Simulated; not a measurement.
# SrBr2 (Pnma): V_Br (site 1), q = −1, part 2 of 2

How does the lattice of SrBr2 (Pnma) respond to V_Br (site 1) at charge −1, and which states lie at the filling edge? The model is a cell of 72 host atoms with 1 Br taken out.

Plane-wave PAW DFT, PBEsol; relaxation and single points of a defect supercell at fixed charge in a uniform background.

So far: The structure; Relaxation, PBEsol.

### 3. Single point

Level of this step: plane-wave PAW DFT, PBEsol; single point of a charged defect supercell on the structure relaxed with PBEsol; PAW set soft_1.

The relaxed structure is kept and the sampling changed to a 2×2×2 shifted mesh. This run also reports how far each state near the gap is spread.

The sampling is now a 2×2×2 shifted mesh.

The input, qm1.point/input.yaml:

```yaml
crystal:
  checkpoint: "../qm1.relax.run"
  host: checkpoint
total_charge: -1
basis:
  ecutwfc: 420
  xc_grid: 2
hamiltonian:
  xc: pbesol
  pseudopotentials: { kind: paw, paw: { folder: soft_1 }, xc_functional: pbe }
kpoints:
  mp_grid: { grid: [2, 2, 2], shift: [0.5, 0.5, 0.5] }
scf:
  occupations: { method: fermi_dirac, width: 0.01 }
  max_iter: 80
output:
  forces: true
  eigenvalues: true
  charged_corrections:
    epsilon: [3.26, 3.26, 3.29]
    static_epsilon: [6.43, 6.55, 6.35]
    defect_position: [0.624914, 0.416667, 0.440036]
  eigenstates: { localisation: true }
  populations: true
  band_densities: [{ bands: [v1, v1] }, { bands: [c1, c1] }]
  write_density: true
  write_potential: true
  volumetric_format: npy
  elf: true
checkpoint:
  read: "../qm1.relax.run"
  write: "../qm1.point.run"
  compress: false
  write_wavefunctions: false
  write_every: 100000
```

The run is started by

```console
$ dft run input.yaml --threads 4 --pin off --max-ram 15073MiB --backend cpu --events-out ev --progress --plain --runs-dir out
```

Numbers of over 12 decimals in the logs are rounded to 6 here.

The log of the run:

```text
[...]
crystal.checkpoint: the structure is that of <dir>, a `relax` run, at its step 5: its result, under pbesol at a charge of -1 e; 71 atoms read, 0 with a starting moment; crystal.structure_sha256 for this input is
[...]
Crystal: 71 atoms, lattice volume = 2431.172 Å³
Basis set: ecut = 420 eV, 47533 PW (Γ), exchange–correlation on 160×192×216 points (8 copies of the dense FFT grid, shifted against one another)
Bands: 356, of which v1, the nominal top of the filled ones, is band 285 counted from 1 (284 counted from 0)
Symmetry: 1 space group operations
[...]
k-points: 4 of 8 (time reversal used)
[...]
Stability of the state it starts from, as read at its close in the unpolarized treatment: not read negative (Ritz values of 1 − χ₀K, real part plus size of imaginary part, from 1.0 to 2.0, by its mixing steps under no symmetry)
[...]
iter 1 solved again at ethr=7.04e-8 eV; its pass at ethr=3.10e-3 eV (dr2=4.01e-4 eV) is discarded
[...]
SCF iter   4: F=-212571.777935 eV  HF=-212571.777934 eV  |F-HF|=8.27e-8  |Δ(HF+E_count)|=   6.90e-7  Δρ=1.26e-6  dr2=7.62e-8  ethr=1.75e-11  ⟨swp⟩=17.0  Hψ=13785  notcnv=0
SCF 1 converged in 4 iterations: F = -212571.777935 eV  dr2 = 7.62e-8
[...]
SCF converged after 4 iterations
Free energy (F): -212571.777935 eV
[...]
Internal energy: -212571.777935 eV  (E = F + TS)
E sigma→0 (E₀):  -212571.777935 eV
Fermi energy:    7.215771 eV
[...]
--- Forces (eV/Å), atoms counted from 1 ---
  atom   1  Sr     0.00070735    -0.00125975     0.00029576
  atom   2  Sr     0.00183031    -0.00713865    -0.00306844
  [... 1 atom left out ...]
  atom   4  Sr    -0.00012049    -0.00366528    -0.00639992
  atom   5  Br     0.00367475     0.00465918     0.00844343
  [... 5 atoms left out ...]
  atom  11  Br     0.00431480    -0.00123459    -0.00003780
  [... 16 atoms left out ...]
  atom  28  Sr    -0.00509648     0.00197884    -0.00204084
  atom  29  Br     0.00076180    -0.00235753     0.00199454
  atom  30  Br     0.00087805     0.00023916     0.00207522
  [... 3 atoms left out ...]
  atom  34  Br    -0.00260214    -0.00606327     0.00207941
  [... 1 atom left out ...]
  atom  36  Sr     0.00066820    -0.00152996    -0.00265208
  [... 4 atoms left out ...]
  atom  41  Br     0.00028357     0.00092426    -0.00156619
  [... 5 atoms left out ...]
  atom  47  Br    -0.00099661    -0.00243983    -0.00056966
  [... 24 atoms left out ...]
  max |Σ_I F_I| component: 2.68e-5 eV/Å
[...]
F Makov-Payne    = n/a  (the rows are of the electrons' constant alone; dft place-levels tells what screens the charge)
[...]
--- Band table (eV) ---
[...]
[... further k-points left out ...]
--- Löwdin populations: 71 sites ---
  site symbol       q [e]
     0     Sr      8.4107
     1     Sr      8.4159
  [... 1 atom left out ...]
     3     Sr      8.7019
     4     Br      7.6862
  [... 5 atoms left out ...]
    10     Br      7.6916
  [... 16 atoms left out ...]
    27     Sr      8.7024
    28     Br      7.6860
    29     Br      7.6957
  [... 3 atoms left out ...]
    33     Br      7.6916
  [... 1 atom left out ...]
    35     Sr      8.7003
  [... 4 atoms left out ...]
    40     Br      7.6833
  [... 5 atoms left out ...]
    46     Br      7.6809
  [... 24 atoms left out ...]
  spilling = 0.010528 (of n_electrons = 570.000000)
--- Band densities, each state counted as filled ---
  window                                       electrons  max residual (eV)  cut levels
  bands: [v1, v1]                               2.000000             3.3e-9           0
  bands: [c1, c1]                               2.000000             3.3e-4           0
```

Run time: 6 min. Hardware: 4 threads of Arm Neoverse V1, shared host; peak memory 12 GiB.

Under PBEsol at a 2×2×2 shifted mesh the largest force component on this structure is 0.01 eV/Å.

From eigenstates.tsv, first k-point; energies on the run's zero. The participation number counts the atoms that a state is spread over, of 71; bands count from 0.

```
spin  band  energy (eV)  occupation  participation  largest share on  share
both   279        2.544        2.00           31.2               Br9   0.08
both   280        2.561        2.00           25.0              Br10   0.09
both   281        2.585        2.00           16.2              Br10   0.16
both   282        2.592        2.00           15.0              Br33   0.19
both   283        2.645        2.00           21.0               Br9   0.12
both   284        6.809        2.00            6.6              Sr28   0.22
both   285        7.623        0.00           59.4              Sr28   0.04
both   286        7.697        0.00           48.0              Sr36   0.06
both   287        7.744        0.00           57.2              Sr36   0.04
both   288        7.797        0.00           55.6              Sr37   0.04
both   289        7.826        0.00           48.0              Sr62   0.05
```

Under PBEsol at the first k-point of a 2×2×2 shifted mesh, the highest filled state is spread over 7 of 71 atoms, and the lowest empty one, 0.81 eV above it, is spread over 59 of 71 atoms.

Löwdin populations of the atoms near the centre, and their excess over far atoms of the same element, which can also hold differences between inequivalent host sites (the log counts sites from 0):

| atom | distance from the centre (Å) | electrons | excess |
| --- | --- | --- | --- |
| Sr36 | 2.76 | 8.700 | 0.289 |
| Sr4 | 2.78 | 8.702 | 0.290 |
| Sr28 | 2.78 | 8.702 | 0.291 |
| Br41 | 3.83 | 7.683 | 0.001 |
| Br30 | 3.92 | 7.696 | 0.013 |
| Br11 | 3.94 | 7.692 | 0.009 |
| Br34 | 3.95 | 7.692 | 0.009 |
| Br29 | 4.04 | 7.686 | 0.003 |

Smooth density of the highest filled band in the ac plane at fractional y = 0.417, through the centre, with atoms of Sr and Br within 0.45 Å of it.

Ten steps, logarithmic in the rise over the least value, from '_' (0.000 Å⁻³) to '@' (0.070 Å⁻³), each cell a mean:
```
______________________________________......____________________
__________________________________________..____________________
______________________________________......____________________
________________________________________________________________
________________________________......::........________________
______________________________....::::::::....__________________
__________________________________....::..____________....______
__________________________________..::::----..____..::::::::::..
..________________________________..------::______::==++++++==::
..__......______....________........::::::::::__----++%%%%**++--
__..::____..................::::--====++****++--++##******++==::
____....__................::----==++**####%%%%%%**++****--______
____________............::::--==++**##%%%%@@@@@@@@%%**==::....__
____________..........::::--==++**####%%@@@@@@@@@@%%##**++--::..
______________..........::--==++**##%%%%@@@@@@@@@@%%##**++--::..
______......________......::--==++**##%%@@@@@@@@%%%%##**==--::..
__________....__________....::--====++**##########****++==--::..
____________________________........::::----==++++====--::::....
__________________________________::==++++==....::::::::....____
______________________..______......::..----::__________________
__________________________....::----====--..____________________
__________________________....::::--------::....____..__________
______________________________........::........________________
________________________________________________________________
```
Columns run along a (11.2 Å), rows up along c (15.4 Å). Atoms in or near the plane, at fractional coordinates: Sr at (0.83, 0.07), Sr at (0.33, 0.18), Br at (0.60, 0.19), Br at (0.12, 0.31), Br at (0.11, 0.06), Sr at (0.82, 0.55), Sr at (0.33, 0.68), Br at (0.61, 0.69), Br at (0.12, 0.81), Br at (0.11, 0.56), Br at (0.62, 0.94).

Smooth density of the lowest empty band in the ac plane at fractional y = 0.417, through the centre, with atoms of Sr and Br within 0.45 Å of it.

Ten steps, logarithmic in the rise over the least value, from '_' (0.05 × 1e-3 Å⁻³) to '@' (9.43 × 1e-3 Å⁻³), each cell a mean:
```
----::......::----====--------::..::======++==::::----==========
====------------========------::__--++++==++++::::------========
----::........::--------------::..__--==++==::..::--------------
....==++++**==__..::----------------::......::----------------::
__--++++==****::..::::------------------------------------::::..
__..--==++++--::::::::::::------::::::::::::::::--::::::::::....
..........::----::==++==--::::__..==**++++==::....__________....
....::::----==----****++--::::..--****====++==..______..........
..____..::::::::::==++==------::..--==------::..::==****++==--::
::--==++++++--....::::::--------::....::--====--==%%@@@@##++==--
..====--++**==..::::------------------==++++++++++**####**++==::
__..----====::::::--------------------==++++******####**==--::::
............::----------::::::::::--====++**##%%@@@@%%##==..____
..::::::::::::--------::::::::::::--==++**##%%@@@@@@%%##**==..__
__..::::..__....::::::::::::::::----++**##%%@@@@@@@@%%##**==--..
..::--======--..__........::::----==++**%%@@@@@@@@@@%%##**++--::
..--==----++==::____..::::----------==++##%%%%@@@@%%%%##**==--::
__..--======::....::::::----------::..::--++**######****++==::..
______....::::::--++++--::----::..::====--::--==++++++====--::..
......::----==----++**++--::----==****--====--::--======--::....
..____..::--==--::--++++========++**##**++==------==++==--::::..
__::====++==--------------============--::::----::--++++--..::..
__==++==++**==::::----------------::::::::----::::++**++--::--::
..::==++**==::..::------------::::........::::::::==**++--------
```
Columns run along a (11.2 Å), rows up along c (15.4 Å). Atoms in or near the plane, at fractional coordinates: Sr at (0.83, 0.07), Sr at (0.33, 0.18), Br at (0.60, 0.19), Br at (0.12, 0.31), Br at (0.11, 0.06), Sr at (0.82, 0.55), Sr at (0.33, 0.68), Br at (0.61, 0.69), Br at (0.12, 0.81), Br at (0.11, 0.56), Br at (0.62, 0.94).

Electrostatic potential energy in the ac plane at fractional y = 0.417, through the centre, with atoms of Sr and Br within 0.45 Å of it. With pseudopotentials it is smooth inside the atoms' cores, unlike the true potential.

Values in eV, 13 rows by 16 columns, each cell a mean:
```
  8   7   7   8   8   9   9   9   4 -37 -47  -5   6   5   6   8
  8  -3  -6   6   8   9   9   9   7  -8 -13   4   8   9   9   9
  3 -41 -51  -5   7   6   7   8   9   8   8   8   8   9   9  10
  9   5   3   3 -18 -38 -13   5  -2 -34 -24   5   9   9   9  10
  8   5   5   2 -26 -49 -19   4  -1 -30 -21   4   4   3   6   8
 -6 -49 -39   2   6   5   6   8   9   9   7   0 -42 -57 -14   5
  5  -9  -5   7   8   9   9  10  10  10   9   5 -15 -25  -2   6
  9   8   7   8   8   9  10  10  10  10  10  10   9   8   8   9
  4 -30 -37  -1   8   8   9   9   9   9   9   9   9  10  10  10
  6 -17 -22   1   1  -5   2   7   6  -1   2   8   9   9  10  10
  9   9   7   2 -39 -67 -28   3  -8 -55 -39   3   7   6   7   9
  2 -20 -15   3  -2 -11   0   7   7  -1   2   3 -21 -41 -14   5
 -4 -41 -33   3   8   8   9   9   9   7   6   3 -24 -45 -16   4
```
Columns run along a (11.2 Å; values clipped at the 3rd and 97th percentile), rows up along c (15.4 Å). Atoms in or near the plane, at fractional coordinates: Sr at (0.83, 0.07), Sr at (0.33, 0.18), Br at (0.60, 0.19), Br at (0.12, 0.31), Br at (0.11, 0.06), Sr at (0.82, 0.55), Sr at (0.33, 0.68), Br at (0.61, 0.69), Br at (0.12, 0.81), Br at (0.11, 0.56), Br at (0.62, 0.94).

From the caveats of place-levels on the PBEsol run of this state at a 2×2×2 shifted mesh, each cut to its opening words:

- charge −1: its displacements don't fall off away from the defect: farther atoms stand 0.03 Å off the host's places

### 4. Results

| Property | Result |
| --- | --- |
| charge | −1 |
| total moment | none, the run has no spin polarisation |
| energy gained in the first finished relaxation of this state as set up | 0.56 eV, from the randomly displaced start |
| largest displacement from the ideal sites | 0.32 Å |
| atoms nearest to the centre | Sr 2.76, Sr 2.78, Sr 2.78, Br 3.83, Br 3.92, Br 3.94, Br 3.95 Å |
| highest filled state at the first k-point | spread over 7 of 71 atoms |
| lowest empty state at the first k-point | 0.81 eV above it, spread over 59 of 71 atoms |

**Reading.** At charge −1 the cell relaxes by 0.56 eV from its start (a figure that depends in part on that start) in its first finished relaxation; after the last one (PBEsol) atoms stand up to 0.32 Å from the ideal sites; at the first k-point the highest filled state is spread over 7 of 71 atoms and the lowest empty one lies 0.81 eV above it. place-levels (PBEsol) holds charge −1 at 0 μB (lowest) and 2 μB (0.46 eV over the lowest), and puts (0/−1) at 4.45 eV above the valence top, with a gap of 4.42 eV. The energy fell by 0.564 eV from the randomly displaced start; against the sites as typed, Sr36 ends farthest off, by 0.32 Å, once the mean shift is taken out. Against a neutral run at the same places, place-levels reads the difference in charge as narrow (1.84 Å where it is widest against the cell, wide from 2.43 Å); the carrier so read can be that of either run. Keep in mind: PBEsol makes the gap too small and tends to spread out bound carriers.

[Logs are printed without paths, hosts, clocks, repeated set-up lines and the standing remarks that a program may print on its own settings, such as how far it seeks lower states.]

[Hosts, paths, dates, database ids (printed as entryN), source tags and the programs' standing remarks are cut or masked in the printed files.]

[A defect's name tells the site on which it was built; relaxed atoms can leave that site.]

[For some hosts the program warned that the k-mesh of the response run may be too coarse for force constants and the static dielectric constant; such warnings are not shown here.]
